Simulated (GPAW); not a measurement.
Records of electronic-structure calculations.

```
! title: How LiCl absorbs and reflects light
! method: DFT, LDA, plane-wave PAW (GPAW data sets), scalar-relativistic, RPA, optical limit (and 2 further levels or steps)
! program: GPAW 26.7.0
! settings of one run: response mesh 13×13×13, line width 0.1 eV, local field cutoff 50 eV, cutoff 500 eV, RPA kernel
! cost: 3 runs, 36 s in all on 1 thread of Arm Neoverse V1, shared host (the runs of this entry)
! notes: The database entry behind the starting cell differs from later determinations by our own check (0.1 to 0.3 % short, probably kX units). Excitons and phonon-assisted transitions are missing; LDA gaps are as a rule too small, which pulls the onset down and ε∞ up. Distinct maxima of Im ε, read by a parabola through the highest points, lie at 7.20 eV (4.1), 7.60 eV (4.5), 8.21 eV (4.8) and 8.99 eV (4.5).
! electronic dielectric constant ε∞, mean over x, y and z (by symmetry where fewer were run) (RPA): 2.86
! main peak of Im epsilon, first axis: 8.21 eV
CELL_PARAMETERS angstrom
0.00000 2.56477 2.56477
2.56477 0.00000 2.56477
2.56477 2.56477 0.00000
ATOMIC_POSITIONS crystal
Cl 0.50000 0.50000 0.50000
Li 0.00000 0.00000 0.00000
```

[Machine, clock and banner lines and Python warnings are left out of the logs.]

[Logs are printed without paths, hosts, clocks, repeated set-up lines and the standing remarks that a program may print on its own settings, such as how far it seeks lower states.]

[Hosts, paths, dates, database ids (printed as entryN), source tags and the programs' standing remarks are cut or masked in the printed files.]
